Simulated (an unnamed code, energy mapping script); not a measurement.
# Spin model of CrSe2 from collinear orders

Wanted: the magnetic order of CrSe2, its couplings and an estimate of its ordering temperature, by LDA+U (2.8 eV).

Method: LDA with U = 2.8 eV on Cr d, ortho-atomic projectors, low accuracy preset; plane waves, U on orthogonalised atomic orbitals unless named otherwise, collinear spin, no spin–orbit coupling, in the unnamed code.

Most raw output is cut from this account.

## Step 1: The starting structure

It takes space group P-3m1 (No. 164, trigonal). The conventional cell has a = 3.528 Å, b = 3.528 Å, c = 5.773 Å, α = 90.00°, β = 90.00°, γ = 120.00°. Cr has 6 Se at 2.49 Å nearest. Nearest to Se lie 3 Cr at 2.49 Å. Farther neighbours and most contacts between anions are not listed.

The cell comes from a database of computed structures, and need not be the one that the compound takes in experiment.

The U corrects the self-interaction that lets semilocal functionals spread d and f electrons too far. Its value here is typed, not computed. Settings are also changed on purpose: low accuracy preset.

## Step 2: One set of occupation matrices for all orders

A corrected shell can settle in several orbital fillings. One parallel run, with an occupation width a fifth wider than the orders use, therefore is to supply the occupation matrices. All orders start from them.

Input file input.yaml:

```yaml
crystal:
  lattice:
    - [3.528065804, 0.0, 0.0]
    - [-1.764032902, 3.055394612, 0.0]
    - [0.0, 0.0, 5.773026863]
  atoms:
    - { symbol: Cr, position: [0.0, 0.0, 0.0], spin: 3.0 }
    - { symbol: Se, position: [0.666666667, 0.333333333, 0.75285101] }
    - { symbol: Se, position: [0.333333333, 0.666666667, 0.24714899] }
magnetization:
  spin_polarized: true
kpoints:
  mp_grid: { grid: [12, 12, 6] }
hamiltonian:
  xc: lda
  hubbard:
    sites: [{ species: Cr, l: d, u_eff: 2.8 }]
    projectors: ortho-atomic
scf:
  occupations: { method: fermi_dirac, width: 0.06 }
output:
  eigenvalues: true
accuracy: low
```

Run with:

```console
$ dft run input.yaml --threads 4 --pin off --max-ram 8192MiB --backend cpu --events-out ev --progress --plain --runs-dir out
```

Wall time 13 s (4 threads of Arm Neoverse N1, shared host); peak memory 0.6 GiB; 44 s of CPU time.

Residual by cycle:

cycle, log10 residual and a bar from the least value:
```
        1        0.3 ##############################
        2        0.1 #############################
        3       -1.1 #########################
        5       -2.5 ####################
        6       -2.8 ###################
        7       -2.6 ####################
        8       -2.5 ####################
        9       -3.4 #################
       10       -4.3 ##############
       12       -6.0 ########
       13       -6.0 #######
       14       -8.1
```

The run finished with changed settings (acc = "low"); it serves as a test.

## Step 3: Order 1: parallel, cell A of 6 atoms

Each cell gets its own parallel run on the same mesh, so that most of the mesh error cancels in the differences.

Input file input.yaml:

```yaml
crystal:
  lattice:
    - [-3.528065804, 0.0, 0.0]
    - [0.0, 6.110789224, 0.0]
    - [1.764032902, -3.055394612, -5.773026863]
  atoms:
    - { symbol: Cr, position: [0.0, 0.0, 0.0], spin: 3.0 }
    - { symbol: Cr, position: [0.5, 0.5, 0.0], spin: 3.0 }
    - { symbol: Se, position: [0.123574494, 0.790241162, 0.24714899] }
    - { symbol: Se, position: [0.623574495, 0.290241162, 0.24714899] }
    - { symbol: Se, position: [0.876425505, 0.209758838, 0.75285101] }
    - { symbol: Se, position: [0.376425505, 0.709758838, 0.75285101] }
magnetization:
  spin_polarized: true
kpoints:
  mp_grid: { grid: [11, 7, 11] }
hamiltonian:
  xc: lda
  hubbard:
    sites:
      - { species: Cr, l: d, u_eff: 2.8 }
      - { site: 0, l: d, u_eff: 2.8, starting_ns: [{ spin: up, occupation_matrix: cr1_major }, { spin: down, occupation_matrix: cr1_minor }] }
      - { site: 1, l: d, u_eff: 2.8, starting_ns: [{ spin: up, occupation_matrix: cr1_major }, { spin: down, occupation_matrix: cr1_minor }] }
    projectors: ortho-atomic
    occupation_matrices:
      cr1_major:
        matrix:
          - [0.953, 0.0, 0.0, 0.0, 0.0]
          - [0.0, 0.702, 0.0, 0.0, -0.165]
          - [0.0, 0.0, 0.702, -0.165, 0.0]
          - [0.0, 0.0, -0.165, 0.842, 0.0]
          - [0.0, -0.165, 0.0, 0.0, 0.842]
      cr1_minor:
        matrix:
          - [0.081, 0.0, 0.0, 0.0, 0.0]
          - [0.0, 0.23, 0.0, 0.0, 0.103]
          - [0.0, 0.0, 0.23, 0.103, 0.0]
          - [0.0, 0.0, 0.103, 0.157, 0.0]
          - [0.0, 0.103, 0.0, 0.0, 0.157]
scf:
  occupations: { method: fermi_dirac, width: 0.05 }
output:
  eigenvalues: true
accuracy: low
```

Wall time 2.3 min (4 threads); peak memory 2.6 GiB.

The run ends ferromagnetic.

## Step 4: Compensated +− start in cell A (6 atoms)

This order reverses 4 of the 6 neighbours at 3.53 Å, 2 of the 2 neighbours at 5.77 Å and 4 of the 6 neighbours at 6.11 Å, counted for an average magnetic atom.

input.yaml, as its differences from that of step 3:

```diff
@@ -7,3 +7,3 @@
     - { symbol: Cr, position: [0.0, 0.0, 0.0], spin: 3.0 }
-    - { symbol: Cr, position: [0.5, 0.5, 0.0], spin: 3.0 }
+    - { symbol: Cr, position: [0.5, 0.5, 0.0], spin: -3.0 }
     - { symbol: Se, position: [0.123574494, 0.790241162, 0.24714899] }
@@ -22,3 +22,3 @@
       - { site: 0, l: d, u_eff: 2.8, starting_ns: [{ spin: up, occupation_matrix: cr1_major }, { spin: down, occupation_matrix: cr1_minor }] }
-      - { site: 1, l: d, u_eff: 2.8, starting_ns: [{ spin: up, occupation_matrix: cr1_major }, { spin: down, occupation_matrix: cr1_minor }] }
+      - { site: 1, l: d, u_eff: 2.8, starting_ns: [{ spin: up, occupation_matrix: cr1_minor }, { spin: down, occupation_matrix: cr1_major }] }
     projectors: ortho-atomic
```

Elapsed: 2.1 min, on 4 threads; peak memory 2.6 GiB; 8.2 min of CPU time.

The run ends antiferromagnetic, 77.96 meV a magnetic atom above the parallel order of its cell (energies taken at zero occupation width, not the printed F).

## Step 5: Parallel start in cell B (6 atoms)

The parallel order again, as the reference for this cell.

This run holds the same structure in another cell (b 6.111 → 5.773 Å, c 6.766 → 6.111 Å, α 116.8 → 90.0°, β 105.1 → 90.0°).

Input file input.yaml:

```yaml
crystal:
  lattice:
    - [-3.528065804, 0.0, 0.0]
    - [0.0, 0.0, -5.773026863]
    - [0.0, -6.110789224, 0.0]
  atoms:
    - { symbol: Cr, position: [0.5, 0.0, 0.5], spin: 3.0 }
    - { symbol: Cr, position: [0.0, 0.0, 0.0], spin: 3.0 }
    - { symbol: Se, position: [0.0, 0.24714899, 0.333333334] }
    - { symbol: Se, position: [0.499999999, 0.24714899, 0.833333334] }
    - { symbol: Se, position: [0.500000001, 0.75285101, 0.166666666] }
    - { symbol: Se, position: [0.0, 0.75285101, 0.666666666] }
magnetization:
  spin_polarized: true
kpoints:
  mp_grid: { grid: [10, 6, 6] }
hamiltonian:
  xc: lda
  hubbard:
    sites:
      - { species: Cr, l: d, u_eff: 2.8 }
      - { site: 0, l: d, u_eff: 2.8, starting_ns: [{ spin: up, occupation_matrix: cr1_major }, { spin: down, occupation_matrix: cr1_minor }] }
      - { site: 1, l: d, u_eff: 2.8, starting_ns: [{ spin: up, occupation_matrix: cr1_major }, { spin: down, occupation_matrix: cr1_minor }] }
    projectors: ortho-atomic
    occupation_matrices:
      cr1_major:
        matrix:
          - [0.953, 0.0, 0.0, 0.0, 0.0]
          - [0.0, 0.702, 0.0, 0.0, -0.165]
          - [0.0, 0.0, 0.702, -0.165, 0.0]
          - [0.0, 0.0, -0.165, 0.842, 0.0]
          - [0.0, -0.165, 0.0, 0.0, 0.842]
      cr1_minor:
        matrix:
          - [0.081, 0.0, 0.0, 0.0, 0.0]
          - [0.0, 0.23, 0.0, 0.0, 0.103]
          - [0.0, 0.0, 0.23, 0.103, 0.0]
          - [0.0, 0.0, 0.103, 0.157, 0.0]
          - [0.0, 0.103, 0.0, 0.0, 0.157]
scf:
  occupations: { method: fermi_dirac, width: 0.05 }
output:
  eigenvalues: true
accuracy: low
```

It took 72 s on 4 threads; peak memory 1.5 GiB.

The run ends ferromagnetic. For each magnetic atom its energy differs from the parallel run of the first cell by -2.23 meV, an error that one common reference would have brought in.

## Step 6: Run 4 (compensated +−; cell B, 6 atoms)

This order reverses 4 of the 6 neighbours at 3.53 Å, 0 of the 2 neighbours at 5.77 Å and 4 of the 6 neighbours at 6.11 Å, counted for an average magnetic atom.

input.yaml, as its differences from that of step 5:

```diff
@@ -7,3 +7,3 @@
     - { symbol: Cr, position: [0.5, 0.0, 0.5], spin: 3.0 }
-    - { symbol: Cr, position: [0.0, 0.0, 0.0], spin: 3.0 }
+    - { symbol: Cr, position: [0.0, 0.0, 0.0], spin: -3.0 }
     - { symbol: Se, position: [0.0, 0.24714899, 0.333333334] }
@@ -22,3 +22,3 @@
       - { site: 0, l: d, u_eff: 2.8, starting_ns: [{ spin: up, occupation_matrix: cr1_major }, { spin: down, occupation_matrix: cr1_minor }] }
-      - { site: 1, l: d, u_eff: 2.8, starting_ns: [{ spin: up, occupation_matrix: cr1_major }, { spin: down, occupation_matrix: cr1_minor }] }
+      - { site: 1, l: d, u_eff: 2.8, starting_ns: [{ spin: up, occupation_matrix: cr1_minor }, { spin: down, occupation_matrix: cr1_major }] }
     projectors: ortho-atomic
```

Run time: 66 s. Hardware: 4 threads; peak memory 1.5 GiB.

The run ends antiferromagnetic, 79.81 meV a magnetic atom above the parallel order of its cell (energies taken at zero occupation width, not the printed F).

## Step 7: Parallel start in cell C (9 atoms)

Input file input.yaml:

```yaml
crystal:
  lattice:
    - [-3.528065804, 0.0, 0.0]
    - [1.764032902, -3.055394612, -5.773026863]
    - [0.0, -6.110789224, 5.773026863]
  atoms:
    - { symbol: Cr, position: [0.333333333, 0.666666667, 0.666666667], spin: 3.0 }
    - { symbol: Cr, position: [0.666666667, 0.333333333, 0.333333333], spin: 3.0 }
    - { symbol: Cr, position: [0.0, 0.0, 0.0], spin: 3.0 }
    - { symbol: Se, position: [0.526827441, 0.053654882, 0.806505892] }
    - { symbol: Se, position: [0.860160774, 0.720321549, 0.473172559] }
    - { symbol: Se, position: [0.193494107, 0.386988216, 0.139839226] }
    - { symbol: Se, position: [0.139839226, 0.279678451, 0.526827441] }
    - { symbol: Se, position: [0.473172559, 0.946345118, 0.193494108] }
    - { symbol: Se, position: [0.806505893, 0.613011784, 0.860160774] }
magnetization:
  spin_polarized: true
kpoints:
  mp_grid: { grid: [11, 11, 5] }
hamiltonian:
  xc: lda
  hubbard:
    sites:
      - { species: Cr, l: d, u_eff: 2.8 }
      - { site: 0, l: d, u_eff: 2.8, starting_ns: [{ spin: up, occupation_matrix: cr1_major }, { spin: down, occupation_matrix: cr1_minor }] }
      - { site: 1, l: d, u_eff: 2.8, starting_ns: [{ spin: up, occupation_matrix: cr1_major }, { spin: down, occupation_matrix: cr1_minor }] }
      - { site: 2, l: d, u_eff: 2.8, starting_ns: [{ spin: up, occupation_matrix: cr1_major }, { spin: down, occupation_matrix: cr1_minor }] }
    projectors: ortho-atomic
    occupation_matrices:
      cr1_major:
        matrix:
          - [0.953, 0.0, 0.0, 0.0, 0.0]
          - [0.0, 0.702, 0.0, 0.0, -0.165]
          - [0.0, 0.0, 0.702, -0.165, 0.0]
          - [0.0, 0.0, -0.165, 0.842, 0.0]
          - [0.0, -0.165, 0.0, 0.0, 0.842]
      cr1_minor:
        matrix:
          - [0.081, 0.0, 0.0, 0.0, 0.0]
          - [0.0, 0.23, 0.0, 0.0, 0.103]
          - [0.0, 0.0, 0.23, 0.103, 0.0]
          - [0.0, 0.0, 0.103, 0.157, 0.0]
          - [0.0, 0.103, 0.0, 0.0, 0.157]
scf:
  occupations: { method: fermi_dirac, width: 0.05 }
output:
  eigenvalues: true
accuracy: low
```

The job ended after 3.6 min (4 threads; peak memory 4 GiB).

The run ends ferromagnetic. For each magnetic atom its energy differs from the parallel run of the first cell by -0.98 meV, an error that one common reference would have brought in.

## Step 8: Uncompensated ++− start in cell C (9 atoms)

This order reverses 2.67 of the 6 neighbours at 3.53 Å, 1.33 of the 2 neighbours at 5.77 Å and 4 of the 6 neighbours at 6.11 Å, counted for an average magnetic atom.

input.yaml, as its differences from that of step 7:

```diff
@@ -8,3 +8,3 @@
     - { symbol: Cr, position: [0.666666667, 0.333333333, 0.333333333], spin: 3.0 }
-    - { symbol: Cr, position: [0.0, 0.0, 0.0], spin: 3.0 }
+    - { symbol: Cr, position: [0.0, 0.0, 0.0], spin: -3.0 }
     - { symbol: Se, position: [0.526827441, 0.053654882, 0.806505892] }
@@ -26,3 +26,3 @@
       - { site: 1, l: d, u_eff: 2.8, starting_ns: [{ spin: up, occupation_matrix: cr1_major }, { spin: down, occupation_matrix: cr1_minor }] }
-      - { site: 2, l: d, u_eff: 2.8, starting_ns: [{ spin: up, occupation_matrix: cr1_major }, { spin: down, occupation_matrix: cr1_minor }] }
+      - { site: 2, l: d, u_eff: 2.8, starting_ns: [{ spin: up, occupation_matrix: cr1_minor }, { spin: down, occupation_matrix: cr1_major }] }
     projectors: ortho-atomic
```

It took 4 min on 4 threads; peak memory 4 GiB.

The run ends ferrimagnetic, 67.91 meV a magnetic atom above the parallel order of its cell (energies taken at zero occupation width, not the printed F).

## Step 9: Parallel start in cell D (6 atoms)

A new cell needs its own zero of energy.

Input file input.yaml:

```yaml
crystal:
  lattice:
    - [3.528065804, 0.0, 0.0]
    - [-1.764032902, 3.055394612, 0.0]
    - [0.0, 0.0, 11.546053726]
  atoms:
    - { symbol: Cr, position: [0.0, 0.0, 0.0], spin: 3.0 }
    - { symbol: Cr, position: [0.0, 0.0, 0.5], spin: 3.0 }
    - { symbol: Se, position: [0.666666667, 0.333333333, 0.376425505] }
    - { symbol: Se, position: [0.666666667, 0.333333333, 0.876425505] }
    - { symbol: Se, position: [0.333333333, 0.666666667, 0.123574495] }
    - { symbol: Se, position: [0.333333333, 0.666666667, 0.623574495] }
magnetization:
  spin_polarized: true
kpoints:
  mp_grid: { grid: [12, 12, 3] }
hamiltonian:
  xc: lda
  hubbard:
    sites:
      - { species: Cr, l: d, u_eff: 2.8 }
      - { site: 0, l: d, u_eff: 2.8, starting_ns: [{ spin: up, occupation_matrix: cr1_major }, { spin: down, occupation_matrix: cr1_minor }] }
      - { site: 1, l: d, u_eff: 2.8, starting_ns: [{ spin: up, occupation_matrix: cr1_major }, { spin: down, occupation_matrix: cr1_minor }] }
    projectors: ortho-atomic
    occupation_matrices:
      cr1_major:
        matrix:
          - [0.953, 0.0, 0.0, 0.0, 0.0]
          - [0.0, 0.702, 0.0, 0.0, -0.165]
          - [0.0, 0.0, 0.702, -0.165, 0.0]
          - [0.0, 0.0, -0.165, 0.842, 0.0]
          - [0.0, -0.165, 0.0, 0.0, 0.842]
      cr1_minor:
        matrix:
          - [0.081, 0.0, 0.0, 0.0, 0.0]
          - [0.0, 0.23, 0.0, 0.0, 0.103]
          - [0.0, 0.0, 0.23, 0.103, 0.0]
          - [0.0, 0.0, 0.103, 0.157, 0.0]
          - [0.0, 0.103, 0.0, 0.0, 0.157]
scf:
  occupations: { method: fermi_dirac, width: 0.05 }
output:
  eigenvalues: true
accuracy: low
```

It took 23 s on 4 threads; peak memory 0.88 GiB.

The run ends ferromagnetic. For each magnetic atom its energy differs from the parallel run of the first cell by -1.25 meV, an error that one common reference would have brought in.

[end of part 1 of 2]

[Logs and program files are shortened in this print: banners, set-up blocks, solver, clock and traceback lines can be left out without a mark of their own.]

[Logs are printed without paths, hosts, clocks, repeated set-up lines and the standing remarks that a program may print on its own settings, such as how far it seeks lower states.]

[Hosts, paths, dates, database ids (printed as entryN), source tags and the programs' standing remarks are cut or masked in the printed files.]

[Where a cell is said to come from a database of computed structures, the database is the Materials Project.]
